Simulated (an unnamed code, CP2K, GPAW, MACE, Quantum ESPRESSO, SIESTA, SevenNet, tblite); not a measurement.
# Which run comes nearest? Liquid K2CO3 at 1100 K (108 atoms)

Density of this cell: 1.93 g/cm³. The cell holds 108 atoms: 18 C, 54 O and 36 K. Cell: a = 12.892 Å, b = 12.892 Å, c = 12.892 Å, α = 90.0°, β = 90.0°, γ = 90.0°. 36 K+, 18 CO3 2- placed at random, at 1.93 g/cm³; overlaps pushed apart, then 10 ps at 1500 K with harmonic planar carbonate ions with charges +1 on C and -1 on O; Joung-Cheatham ions (J. Phys. Chem. B 112, 9020 (2008)); charges of ions scaled by 0.8. Snapshot after 20 ps at 1100 K and fixed volume. The starting density is a measured one. Then every atom was moved at random, 0.03 Å r.m.s. a Cartesian component.

Geometry: as built.

The reference, a calculation:

```
method                                           : Kohn-Sham DFT, PBE, SSSP efficiency 1.3.0 pseudopotentials, plane waves (Quantum ESPRESSO 7.5); sssp-pbe-1.3.0-efficiency, cutoffs 60/480 Ry, Γ point
r.m.s. force component                           : 3.018 eV/Å
longest force                                    : 14.88 eV/Å
pressure                                         : 6.856 GPa
gap (highest filled to lowest empty level) : 0.9407 eV
time                                             : 29 min on 1 thread of Arm Neoverse V1, shared host
CPU time                                         : 29 min
```

Runs, in no order:
A. tblite GFN1-xTB: GFN1-xTB tight binding, diagonalisation
B. GPAW PBE, LCAO dzp, h 0.18 Å, other mixer settings: Kohn-Sham DFT, PBE, PAW, atomic orbitals (dzp)
C. MACE MPA-0 medium potential: machine-learned interatomic potential MACE MPA-0 medium, trained on PBE(+U) plane-wave data
D. CP2K PBE, DZVP-UZH, 210/50 Ry, OT DIIS: Kohn-Sham DFT, PBE, GTH-PBE pseudopotentials, Gaussian and plane waves, DZVP-MOLOPT (UZH set), orbital transformation

**Question.** Rank the runs by how far their forces lie from the reference's, least first.

C, D, B, A.

```
                                                  run  Δ force, r.m.s. (meV/Å)  share of r.m.s. force (%)
                       C. MACE MPA-0 medium potential                      147                       4.88
            D. CP2K PBE, DZVP-UZH, 210/50 Ry, OT DIIS                      323                       10.7
B. GPAW PBE, LCAO dzp, h 0.18 Å, other mixer settings                      536                       17.8
                                   A. tblite GFN1-xTB                     1225                       40.6
```

Periodic xTB results under one method name differ between programs and library versions. Machine-learned potentials mimic data converged in k, so the reference's own k-point error enters their differences. The network of bonds at the start is that of the classical potential that made the cell, and needn't be the one that DFT or experiment would give. The electronic-structure runs sample only Γ, in a cell whose shortest periodic width is 13 Å.

[Logs are printed without paths, hosts, clocks, repeated set-up lines and the standing remarks that a program may print on its own settings, such as how far it seeks lower states.]

[Hosts, paths, dates, database ids (printed as entryN), source tags and the programs' standing remarks are cut or masked in the printed files.]
